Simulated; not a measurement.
# Collinear magnetic orders of TiClO

A self-consistent run ends on one state, which hangs on the start. Several orders of TiClO are therefore started and their energies compared.

Main program and level: unnamed code; r²SCAN with U = 1.5 eV on Ti d; plane-wave spin-polarised DFT, collinear, default PAW files, self-consistent single point.

Most raw output is cut from this account.

The database entry behind the starting cell differs from later determinations by our own check (old inner coordinates), so it need not match the best structure at ambient conditions.

### Step 1. Starting point

Symmetry: Pmmn, No. 59, orthorhombic system. The conventional cell has a = 3.380 Å, b = 3.790 Å, c = 8.030 Å, α = 90.00°, β = 90.00°, γ = 90.00°. Nearest to Ti lie 4 O at 1.95 to 2.26 Å and 2 Cl at 2.32 Å. Nearest to Cl lie 2 Ti at 2.32 Å. O has 4 Ti at 1.95 to 2.26 Å nearest. Farther neighbours and most contacts between anions are not listed.

Structure file:

```cif
data_structure
_symmetry_space_group_name_H-M 'P 1'
_symmetry_Int_Tables_number 1
_cell_length_a 3.3800
_cell_length_b 3.7900
_cell_length_c 8.0300
_cell_angle_alpha 90.000
_cell_angle_beta 90.000
_cell_angle_gamma 90.000
_cell_volume 102.87
loop_
_atom_site_label
_atom_site_type_symbol
_atom_site_fract_x
_atom_site_fract_y
_atom_site_fract_z
_atom_site_occupancy
Ti1 Ti 0.00000 0.50000 0.12200 1
Ti2 Ti 0.50000 0.00000 0.87800 1
Cl3 Cl 0.50000 0.50000 0.32000 1
Cl4 Cl 0.00000 0.00000 0.68000 1
O5 O 0.50000 0.50000 0.93500 1
O6 O 0.00000 0.00000 0.06500 1
```

### Step 2. Order 1, typed as ferro ++

The density is converged from the given moments; the state reached depends on that start.

All moments start parallel, the simplest order.

Input file input.yaml:

```yaml
crystal:
  lattice:
    - [3.38, 0.0, 0.0]
    - [0.0, 3.79, 0.0]
    - [0.0, 0.0, 8.03]
  atoms:
    - { symbol: Ti, position: [0.0, 0.5, 0.122], spin: 1.0 }
    - { symbol: Ti, position: [0.5, 0.0, 0.878], spin: 1.0 }
    - { symbol: Cl, position: [0.5, 0.5, 0.32] }
    - { symbol: Cl, position: [0.0, 0.0, 0.68] }
    - { symbol: O, position: [0.5, 0.5, 0.935] }
    - { symbol: O, position: [0.0, 0.0, 0.065] }
magnetization:
  spin_polarized: true
kpoints:
  mp_grid: { grid: [10, 8, 4] }
hamiltonian:
  xc: r2scan
  hubbard:
    sites: [{ species: Ti, l: d, u_eff: 1.5 }]
    projectors: ortho-atomic
scf:
  occupations: { method: fermi_dirac, width: 0.02 }
checkpoint:
  write: ground.run
  compress: false
  write_wavefunctions: false
  write_every: 100000
```

Launch:

```sh
dft run input.yaml --threads 4 --pin off --max-ram 8192MiB --backend cpu --events-out ev --progress --plain --runs-dir out
```

Run time: 1.9 min. Hardware: 4 threads of Arm Neoverse V1, shared host; peak memory 2.1 GiB.

Site moment by atom:

```
atom  site moment (μB)
 Ti1             0.690
 Ti2             0.690
 Cl3             0.009
 Cl4             0.009
  O5            -0.017
  O6            -0.017
```

The run ends ferromagnetic, with moments up to 0.690 μB.

### Step 3. Order 2, typed as antiferro +−

Now an order with opposed moments, at the same cutoff and smearing.

To compare like with like, the orbital state of the lowest run so far is carried over.

Input file input.yaml:

```yaml
crystal:
  lattice:
    - [3.38, 0.0, 0.0]
    - [0.0, 3.79, 0.0]
    - [0.0, 0.0, 8.03]
  atoms:
    - { symbol: Ti, position: [0.0, 0.5, 0.122], spin: 1.0 }
    - { symbol: Ti, position: [0.5, 0.0, 0.878], spin: -1.0 }
    - { symbol: Cl, position: [0.5, 0.5, 0.32] }
    - { symbol: Cl, position: [0.0, 0.0, 0.68] }
    - { symbol: O, position: [0.5, 0.5, 0.935] }
    - { symbol: O, position: [0.0, 0.0, 0.065] }
magnetization:
  spin_polarized: true
kpoints:
  mp_grid: { grid: [10, 8, 4] }
hamiltonian:
  xc: r2scan
  hubbard:
    occupation_matrices:
      a0_more:
        matrix:
          - [0.8276, 0.0, 0.0, -0.2989, 0.0]
          - [0.0, 0.1984, 0.0, 0.0, 0.0]
          - [0.0, 0.0, 0.1336, 0.0, 0.0]
          - [-0.2989, 0.0, 0.0, 0.4172, 0.0]
          - [0.0, 0.0, 0.0, 0.0, 0.1202]
      a0_less:
        matrix:
          - [0.0933, 0.0, 0.0, 0.0644, 0.0]
          - [0.0, 0.1923, 0.0, 0.0, 0.0]
          - [0.0, 0.0, 0.1159, 0.0, 0.0]
          - [0.0644, 0.0, 0.0, 0.1926, 0.0]
          - [0.0, 0.0, 0.0, 0.0, 0.1063]
      a1_more:
        matrix:
          - [0.8276, 0.0, 0.0, -0.2989, 0.0]
          - [0.0, 0.1984, 0.0, 0.0, 0.0]
          - [0.0, 0.0, 0.1336, 0.0, 0.0]
          - [-0.2989, 0.0, 0.0, 0.4172, 0.0]
          - [0.0, 0.0, 0.0, 0.0, 0.1202]
      a1_less:
        matrix:
          - [0.0933, 0.0, 0.0, 0.0644, 0.0]
          - [0.0, 0.1923, 0.0, 0.0, 0.0]
          - [0.0, 0.0, 0.1159, 0.0, 0.0]
          - [0.0644, 0.0, 0.0, 0.1926, 0.0]
          - [0.0, 0.0, 0.0, 0.0, 0.1063]
    sites:
      - { site: 0, l: d, u_eff: 1.5, starting_ns: [{ spin: up, occupation_matrix: a0_more }, { spin: down, occupation_matrix: a0_less }] }
      - { site: 1, l: d, u_eff: 1.5, starting_ns: [{ spin: up, occupation_matrix: a1_less }, { spin: down, occupation_matrix: a1_more }] }
    projectors: ortho-atomic
scf:
  occupations: { method: fermi_dirac, width: 0.02 }
  lower_state_search: "off"
checkpoint:
  write: ground.run
  compress: false
  write_wavefunctions: false
  write_every: 100000
```

Wall time 58 s (4 threads); peak memory 1.1 GiB; 3.8 min of CPU time.

Site moment by atom:

```
atom  site moment (μB)
 Ti1             0.686
 Ti2            -0.686
 Cl3             0.009
 Cl4            -0.009
  O5             0.041
  O6            -0.041
```

The run ends antiferromagnetic, with moments up to 0.686 μB, 0.131 meV an atom above the first run in free energy.

### Step 4. Start 3: antiferro q=(0,1/2,0) +−+−

Wavevectors q are in fractions of the reciprocal vectors of the first cell as typed.

To compare like with like, the orbital state of the lowest run so far is carried over.

This order needs a doubled cell of 12 atoms.

Changes to input.yaml since step 3:

```diff
@@ -3,11 +3,17 @@
     - [3.38, 0.0, 0.0]
-    - [0.0, 3.79, 0.0]
+    - [0.0, 7.58, 0.0]
     - [0.0, 0.0, 8.03]
   atoms:
-    - { symbol: Ti, position: [0.0, 0.5, 0.122], spin: 1.0 }
-    - { symbol: Ti, position: [0.5, 0.0, 0.878], spin: -1.0 }
-    - { symbol: Cl, position: [0.5, 0.5, 0.32] }
+    - { symbol: Ti, position: [0.0, 0.25, 0.122], spin: 1.0 }
+    - { symbol: Ti, position: [0.0, 0.75, 0.122], spin: -1.0 }
+    - { symbol: Ti, position: [0.5, 0.0, 0.878], spin: 1.0 }
+    - { symbol: Ti, position: [0.5, 0.5, 0.878], spin: -1.0 }
+    - { symbol: Cl, position: [0.5, 0.25, 0.32] }
+    - { symbol: Cl, position: [0.5, 0.75, 0.32] }
     - { symbol: Cl, position: [0.0, 0.0, 0.68] }
-    - { symbol: O, position: [0.5, 0.5, 0.935] }
+    - { symbol: Cl, position: [0.0, 0.5, 0.68] }
+    - { symbol: O, position: [0.5, 0.25, 0.935] }
+    - { symbol: O, position: [0.5, 0.75, 0.935] }
     - { symbol: O, position: [0.0, 0.0, 0.065] }
+    - { symbol: O, position: [0.0, 0.5, 0.065] }
 magnetization:
@@ -15,3 +21,3 @@
 kpoints:
-  mp_grid: { grid: [10, 8, 4] }
+  mp_grid: { grid: [10, 4, 4] }
 hamiltonian:
@@ -50,3 +56,5 @@
       - { site: 0, l: d, u_eff: 1.5, starting_ns: [{ spin: up, occupation_matrix: a0_more }, { spin: down, occupation_matrix: a0_less }] }
-      - { site: 1, l: d, u_eff: 1.5, starting_ns: [{ spin: up, occupation_matrix: a1_less }, { spin: down, occupation_matrix: a1_more }] }
+      - { site: 1, l: d, u_eff: 1.5, starting_ns: [{ spin: up, occupation_matrix: a0_less }, { spin: down, occupation_matrix: a0_more }] }
+      - { site: 2, l: d, u_eff: 1.5, starting_ns: [{ spin: up, occupation_matrix: a1_more }, { spin: down, occupation_matrix: a1_less }] }
+      - { site: 3, l: d, u_eff: 1.5, starting_ns: [{ spin: up, occupation_matrix: a1_less }, { spin: down, occupation_matrix: a1_more }] }
     projectors: ortho-atomic
```

Run time: 62 s. Hardware: 4 threads; peak memory 2.3 GiB.

Site moment by atom:

```
atom  site moment (μB)
 Ti1             0.688
 Ti2            -0.688
 Ti3             0.688
 Ti4            -0.688
 Cl5             0.009
 Cl6            -0.009
 Cl7             0.009
 Cl8            -0.009
  O9             0.013
 O10            -0.013
 O11             0.013
 O12            -0.013
```

The run ends antiferromagnetic, with moments up to 0.688 μB, 0.260 meV an atom above the first run in free energy.

### Step 5. Order 4, typed as antiferro q=(1/2,1/2,0) +−+−

A self-consistent run from these starting moments shows which magnetic state they lead to.

To compare like with like, the orbital state of the lowest run so far is carried over.

The cell is doubled to 12 atoms to hold this order.

This run holds the same structure in another cell (a 3.380 → 6.760 Å, b 7.580 → 5.078 Å, γ 90.0 → 48.3°).

input.yaml, the sections that differ from step 4:

```yaml
crystal:
  lattice:
    - [6.76, 0.0, 0.0]
    - [3.38, 3.79, 0.0]
    - [0.0, 0.0, 8.03]
  atoms:
    - { symbol: Ti, position: [0.75, 0.5, 0.122], spin: 1.0 }
    - { symbol: Ti, position: [0.25, 0.5, 0.122], spin: -1.0 }
    - { symbol: Ti, position: [0.25, 0.0, 0.878], spin: 1.0 }
    - { symbol: Ti, position: [0.75, 0.0, 0.878], spin: -1.0 }
    - { symbol: Cl, position: [0.0, 0.5, 0.32] }
    - { symbol: Cl, position: [0.5, 0.5, 0.32] }
    - { symbol: Cl, position: [0.0, 0.0, 0.68] }
    - { symbol: Cl, position: [0.5, 0.0, 0.68] }
    - { symbol: O, position: [0.0, 0.5, 0.935] }
    - { symbol: O, position: [0.5, 0.5, 0.935] }
    - { symbol: O, position: [0.0, 0.0, 0.065] }
    - { symbol: O, position: [0.5, 0.0, 0.065] }
kpoints:
  mp_grid: { grid: [6, 8, 4] }
# magnetization, hamiltonian, scf, checkpoint: as in step 4
```

Elapsed: 77 s, on 4 threads; peak memory 2.7 GiB.

The run ends antiferromagnetic, with moments up to 0.662 μB, 7.90 meV an atom below the first run in free energy.

### Step 6. Order 5, typed as antiferro q=(1/2,0,0) +−+−

The shells start from the occupation matrices of the lowest run so far, in the hope that the orders share one orbital state.

This order needs a doubled cell of 12 atoms.

This run holds the same structure in another cell (b 5.078 → 3.790 Å, γ 48.3 → 90.0°).

Input file input.yaml:

```yaml
crystal:
  lattice:
    - [6.76, 0.0, 0.0]
    - [0.0, 3.79, 0.0]
    - [0.0, 0.0, 8.03]
  atoms:
    - { symbol: Ti, position: [0.0, 0.5, 0.122], spin: 1.0 }
    - { symbol: Ti, position: [0.5, 0.5, 0.122], spin: -1.0 }
    - { symbol: Ti, position: [0.25, 0.0, 0.878], spin: 1.0 }
    - { symbol: Ti, position: [0.75, 0.0, 0.878], spin: -1.0 }
    - { symbol: Cl, position: [0.25, 0.5, 0.32] }
    - { symbol: Cl, position: [0.75, 0.5, 0.32] }
    - { symbol: Cl, position: [0.0, 0.0, 0.68] }
    - { symbol: Cl, position: [0.5, 0.0, 0.68] }
    - { symbol: O, position: [0.25, 0.5, 0.935] }
    - { symbol: O, position: [0.75, 0.5, 0.935] }
    - { symbol: O, position: [0.0, 0.0, 0.065] }
    - { symbol: O, position: [0.5, 0.0, 0.065] }
magnetization:
  spin_polarized: true
kpoints:
  mp_grid: { grid: [5, 8, 4] }
hamiltonian:
  xc: r2scan
  hubbard:
    occupation_matrices:
      a0_more:
        matrix:
          - [0.8306, 0.0, 0.0, -0.2899, 0.0039]
          - [0.0, 0.1963, 0.001, 0.0, 0.0]
          - [0.0, 0.001, 0.1321, 0.0, 0.0]
          - [-0.2899, 0.0, 0.0, 0.3984, -0.0017]
          - [0.0039, 0.0, 0.0, -0.0017, 0.1215]
      a0_less:
        matrix:
          - [0.1036, 0.0, 0.0, 0.0687, 0.0002]
          - [0.0, 0.1974, -0.0008, 0.0, 0.0]
          - [0.0, -0.0008, 0.1177, 0.0, 0.0]
          - [0.0687, 0.0, 0.0, 0.1941, -0.0003]
          - [0.0002, 0.0, 0.0, -0.0003, 0.1071]
      a1_more:
        matrix:
          - [0.8306, 0.0, 0.0, -0.2899, 0.0039]
          - [0.0, 0.1963, 0.001, 0.0, 0.0]
          - [0.0, 0.001, 0.1321, 0.0, 0.0]
          - [-0.2899, 0.0, 0.0, 0.3984, -0.0017]
          - [0.0039, 0.0, 0.0, -0.0017, 0.1215]
      a1_less:
        matrix:
          - [0.1036, 0.0, 0.0, 0.0687, 0.0002]
          - [0.0, 0.1974, -0.0008, 0.0, 0.0]
          - [0.0, -0.0008, 0.1177, 0.0, 0.0]
          - [0.0687, 0.0, 0.0, 0.1941, -0.0003]
          - [0.0002, 0.0, 0.0, -0.0003, 0.1071]
    sites:
      - { site: 0, l: d, u_eff: 1.5, starting_ns: [{ spin: up, occupation_matrix: a0_more }, { spin: down, occupation_matrix: a0_less }] }
      - { site: 1, l: d, u_eff: 1.5, starting_ns: [{ spin: up, occupation_matrix: a0_less }, { spin: down, occupation_matrix: a0_more }] }
      - { site: 2, l: d, u_eff: 1.5, starting_ns: [{ spin: up, occupation_matrix: a1_more }, { spin: down, occupation_matrix: a1_less }] }
      - { site: 3, l: d, u_eff: 1.5, starting_ns: [{ spin: up, occupation_matrix: a1_less }, { spin: down, occupation_matrix: a1_more }] }
    projectors: ortho-atomic
scf:
  occupations: { method: fermi_dirac, width: 0.02 }
  lower_state_search: "off"
checkpoint:
  write: ground.run
  compress: false
  write_wavefunctions: false
  write_every: 100000
```

Elapsed: 80 s, on 4 threads; peak memory 2.7 GiB.

The run ends antiferromagnetic, with moments up to 0.662 μB, 8.08 meV an atom below the first run in free energy.

### Step 7. Start 6: antiferro q=(1/2,1/2,0) +−+−

The same order again, its shells started from the orbital state of the lowest run.

Input file input.yaml:

```yaml
crystal:
  lattice:
    - [6.76, 0.0, 0.0]
    - [3.38, 3.79, 0.0]
    - [0.0, 0.0, 8.03]
  atoms:
    - { symbol: Ti, position: [0.75, 0.5, 0.122], spin: 1.0 }
    - { symbol: Ti, position: [0.25, 0.5, 0.122], spin: -1.0 }
    - { symbol: Ti, position: [0.25, 0.0, 0.878], spin: 1.0 }
    - { symbol: Ti, position: [0.75, 0.0, 0.878], spin: -1.0 }
    - { symbol: Cl, position: [0.0, 0.5, 0.32] }
    - { symbol: Cl, position: [0.5, 0.5, 0.32] }
    - { symbol: Cl, position: [0.0, 0.0, 0.68] }
    - { symbol: Cl, position: [0.5, 0.0, 0.68] }
    - { symbol: O, position: [0.0, 0.5, 0.935] }
    - { symbol: O, position: [0.5, 0.5, 0.935] }
    - { symbol: O, position: [0.0, 0.0, 0.065] }
    - { symbol: O, position: [0.5, 0.0, 0.065] }
magnetization:
  spin_polarized: true
kpoints:
  mp_grid: { grid: [6, 8, 4] }
hamiltonian:
  xc: r2scan
  hubbard:
    occupation_matrices:
      a0_more:
        matrix:
          - [0.8303, -0.0019, 0.0, -0.2896, 0.0001]
          - [-0.0019, 0.1963, 0.0, 0.0007, 0.0]
          - [0.0, 0.0, 0.1317, 0.0, -0.0007]
          - [-0.2896, 0.0007, 0.0, 0.3994, -0.0001]
          - [0.0001, 0.0, -0.0007, -0.0001, 0.1216]
      a0_less:
        matrix:
          - [0.1032, 0.0001, 0.0, 0.0683, 0.0]
          - [0.0001, 0.1973, 0.0, 0.0003, 0.0]
          - [0.0, 0.0, 0.118, 0.0, 0.0004]
          - [0.0683, 0.0003, 0.0, 0.1939, 0.0]
          - [0.0, 0.0, 0.0004, 0.0, 0.107]
      a1_more:
        matrix:
          - [0.8303, -0.0019, 0.0, -0.2896, 0.0001]
          - [-0.0019, 0.1963, 0.0, 0.0007, 0.0]
          - [0.0, 0.0, 0.1317, 0.0, -0.0007]
          - [-0.2896, 0.0007, 0.0, 0.3994, -0.0001]
          - [0.0001, 0.0, -0.0007, -0.0001, 0.1216]
      a1_less:
        matrix:
          - [0.1032, 0.0001, 0.0, 0.0683, 0.0]
          - [0.0001, 0.1973, 0.0, 0.0003, 0.0]
          - [0.0, 0.0, 0.118, 0.0, 0.0004]
          - [0.0683, 0.0003, 0.0, 0.1939, 0.0]
          - [0.0, 0.0, 0.0004, 0.0, 0.107]
    sites:
      - { site: 0, l: d, u_eff: 1.5, starting_ns: [{ spin: up, occupation_matrix: a0_more }, { spin: down, occupation_matrix: a0_less }] }
      - { site: 1, l: d, u_eff: 1.5, starting_ns: [{ spin: up, occupation_matrix: a0_less }, { spin: down, occupation_matrix: a0_more }] }
      - { site: 2, l: d, u_eff: 1.5, starting_ns: [{ spin: up, occupation_matrix: a1_more }, { spin: down, occupation_matrix: a1_less }] }
      - { site: 3, l: d, u_eff: 1.5, starting_ns: [{ spin: up, occupation_matrix: a1_less }, { spin: down, occupation_matrix: a1_more }] }
    projectors: ortho-atomic
scf:
  occupations: { method: fermi_dirac, width: 0.02 }
  lower_state_search: "off"
checkpoint:
  write: ground.run
  compress: false
  write_wavefunctions: false
  write_every: 100000
```

The job ended after 97 s (4 threads; peak memory 3.1 GiB).

The run ends antiferromagnetic, with moments up to 0.662 μB, 7.90 meV an atom below the first run in free energy.

It ends on the same state as the earlier run of this order.

### Step 8. Start 7: ferro ++

An open shell under U can end in several orbital states, so this order is run again from the occupation matrices of the lowest run so far.

Input file input.yaml:

```yaml
crystal:
  lattice:
    - [3.38, 0.0, 0.0]
    - [0.0, 3.79, 0.0]
    - [0.0, 0.0, 8.03]
  atoms:
    - { symbol: Ti, position: [0.0, 0.5, 0.122], spin: 1.0 }
    - { symbol: Ti, position: [0.5, 0.0, 0.878], spin: 1.0 }
    - { symbol: Cl, position: [0.5, 0.5, 0.32] }
    - { symbol: Cl, position: [0.0, 0.0, 0.68] }
    - { symbol: O, position: [0.5, 0.5, 0.935] }
    - { symbol: O, position: [0.0, 0.0, 0.065] }
magnetization:
  spin_polarized: true
kpoints:
  mp_grid: { grid: [10, 8, 4] }
hamiltonian:
  xc: r2scan
  hubbard:
    occupation_matrices:
      a0_more:
        matrix:
          - [0.8303, -0.0019, 0.0, -0.2896, 0.0001]
          - [-0.0019, 0.1963, 0.0, 0.0007, 0.0]
          - [0.0, 0.0, 0.1317, 0.0, -0.0007]
          - [-0.2896, 0.0007, 0.0, 0.3994, -0.0001]
          - [0.0001, 0.0, -0.0007, -0.0001, 0.1216]
      a0_less:
        matrix:
          - [0.1032, 0.0001, 0.0, 0.0683, 0.0]
          - [0.0001, 0.1973, 0.0, 0.0003, 0.0]
          - [0.0, 0.0, 0.118, 0.0, 0.0004]
          - [0.0683, 0.0003, 0.0, 0.1939, 0.0]
          - [0.0, 0.0, 0.0004, 0.0, 0.107]
      a1_more:
        matrix:
          - [0.8303, -0.0019, 0.0, -0.2896, 0.0001]
          - [-0.0019, 0.1963, 0.0, 0.0007, 0.0]
          - [0.0, 0.0, 0.1317, 0.0, -0.0007]
          - [-0.2896, 0.0007, 0.0, 0.3994, -0.0001]
          - [0.0001, 0.0, -0.0007, -0.0001, 0.1216]
      a1_less:
        matrix:
          - [0.1032, 0.0001, 0.0, 0.0683, 0.0]
          - [0.0001, 0.1973, 0.0, 0.0003, 0.0]
          - [0.0, 0.0, 0.118, 0.0, 0.0004]
          - [0.0683, 0.0003, 0.0, 0.1939, 0.0]
          - [0.0, 0.0, 0.0004, 0.0, 0.107]
    sites:
      - { site: 0, l: d, u_eff: 1.5, starting_ns: [{ spin: up, occupation_matrix: a0_more }, { spin: down, occupation_matrix: a0_less }] }
      - { site: 1, l: d, u_eff: 1.5, starting_ns: [{ spin: up, occupation_matrix: a1_more }, { spin: down, occupation_matrix: a1_less }] }
    projectors: ortho-atomic
scf:
  occupations: { method: fermi_dirac, width: 0.02 }
  lower_state_search: "off"
checkpoint:
  write: ground.run
  compress: false
  write_wavefunctions: false
  write_every: 100000
```

Wall time 61 s (4 threads); peak memory 1.5 GiB.

The run ends ferromagnetic, with moments up to 0.690 μB.

It ends on the same state as the earlier run of this order.

### Step 9. Start 8: antiferro +−

An open shell under U can end in several orbital states, so this order is run again from the occupation matrices of the lowest run so far.

Changes to input.yaml since step 8:

```diff
@@ -7,3 +7,3 @@
     - { symbol: Ti, position: [0.0, 0.5, 0.122], spin: 1.0 }
-    - { symbol: Ti, position: [0.5, 0.0, 0.878], spin: 1.0 }
+    - { symbol: Ti, position: [0.5, 0.0, 0.878], spin: -1.0 }
     - { symbol: Cl, position: [0.5, 0.5, 0.32] }
@@ -50,3 +50,3 @@
       - { site: 0, l: d, u_eff: 1.5, starting_ns: [{ spin: up, occupation_matrix: a0_more }, { spin: down, occupation_matrix: a0_less }] }
-      - { site: 1, l: d, u_eff: 1.5, starting_ns: [{ spin: up, occupation_matrix: a1_more }, { spin: down, occupation_matrix: a1_less }] }
+      - { site: 1, l: d, u_eff: 1.5, starting_ns: [{ spin: up, occupation_matrix: a1_less }, { spin: down, occupation_matrix: a1_more }] }
     projectors: ortho-atomic
```

Run time: 1.9 min. Hardware: 4 threads; peak memory 1.5 GiB; 7.5 min of CPU time.

The run ends antiferromagnetic, with moments up to 0.686 μB, 0.131 meV an atom above the first run in free energy.

It ends on the same state as the earlier run of this order.

[end of part 1 of 2]

[Logs and program files are shortened in this print: banners, set-up blocks, solver, clock and traceback lines can be left out without a mark of their own.]

[Logs are printed without paths, hosts, clocks, repeated set-up lines and the standing remarks that a program may print on its own settings, such as how far it seeks lower states.]

[Hosts, paths, dates, database ids (printed as entryN), source tags and the programs' standing remarks are cut or masked in the printed files.]

[Where a cell is said to come from a database of computed structures, the database is the Materials Project.]
